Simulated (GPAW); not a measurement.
# The Mo L₃ excitation threshold of LiMoO2 (R-3m) under uniform strain

For each volume the threshold was computed as E(hole, excited electron kept) − E(ground) (GPAW, LDA, 16-atom cell, total energies on 5×5×5 k points, hole spin-paired). The values are raw (the 2p hole is the L₂/L₃ mean, without spin–orbit splitting); only their change is used. The threshold is the spectrum's zero, where absorption may be weak, not the visible edge.

| volume | ln(V/V₀) | threshold (eV) |
| --- | --- | --- |
| V × 0.97 | -0.03046 | ? |
| V × 1 | +0.00000 | 2546.263 |
| V × 1.03 | +0.02956 | 2546.304 |
| V × 1.09 | +0.08618 | 2546.371 |

Fit a straight line in ln(V/V₀), give its slope, and predict the threshold at V × 0.97.

The means of the given rows are x̄ = +0.03858 and Ē = 2546.313 eV. Σ(x − x̄)(E − Ē) = 0.004771 and Σ(x − x̄)² = 0.003836, so the slope is +1.24 eV, and the line passes the given rows within 0.003 eV. At x = -0.03046 it gives 2546.313 + (+1.24) × (-0.06904) = 2546.227 eV. The run gives 2546.216 eV, a miss of +0.011 eV over a total move of +0.155 eV. The slope is the clamped-ion volume deformation potential of the Fermi level against the Mo 2p level, with the hole's relaxation included: the threshold rises by 0.012 eV for 1 % of expansion. The excited electron's band filling changes with volume too and isn't taken out.

Measured cost of this study's runs, whether or not they are used above (GPAW, LDA, LiMoO2, cutoff 500 eV), all on 2 MPI ranks of Arm Neoverse V2, shared host:

| run | atoms | k-mesh | spectrum's k-mesh | empty bands | core hole | wall time |
| --- | --- | --- | --- | --- | --- | --- |
| SCF | 4 | 10×10×10 | – | – | – | 2 min |
| core-level spectrum | 16 | 5×5×5 | 5×5×5 | 108 | XCH | 9.2 min |
| core-level spectrum | 16 | 5×5×5 | 5×5×5 | 105 | XCH | 6 min |
| core-level spectrum | 16 | 5×5×5 | 5×5×5 | 110 | XCH | 12 min |
| core-level spectrum | 16 | 5×5×5 | 5×5×5 | 115 | XCH | 9.8 min |

[Hosts, paths, dates, database ids (printed as entryN), source tags and the programs' standing remarks are cut or masked in the printed files.]

[Lists of maxima count a maximum above −3 eV only where it reaches 4 % of the highest in the window and stands out from its surroundings by 2 % of it (1.5 % where it reaches 55 %); shoulders and weaker maxima are passed over, and of the rest the first, up to two pre-edge ones and the few strongest are named.]
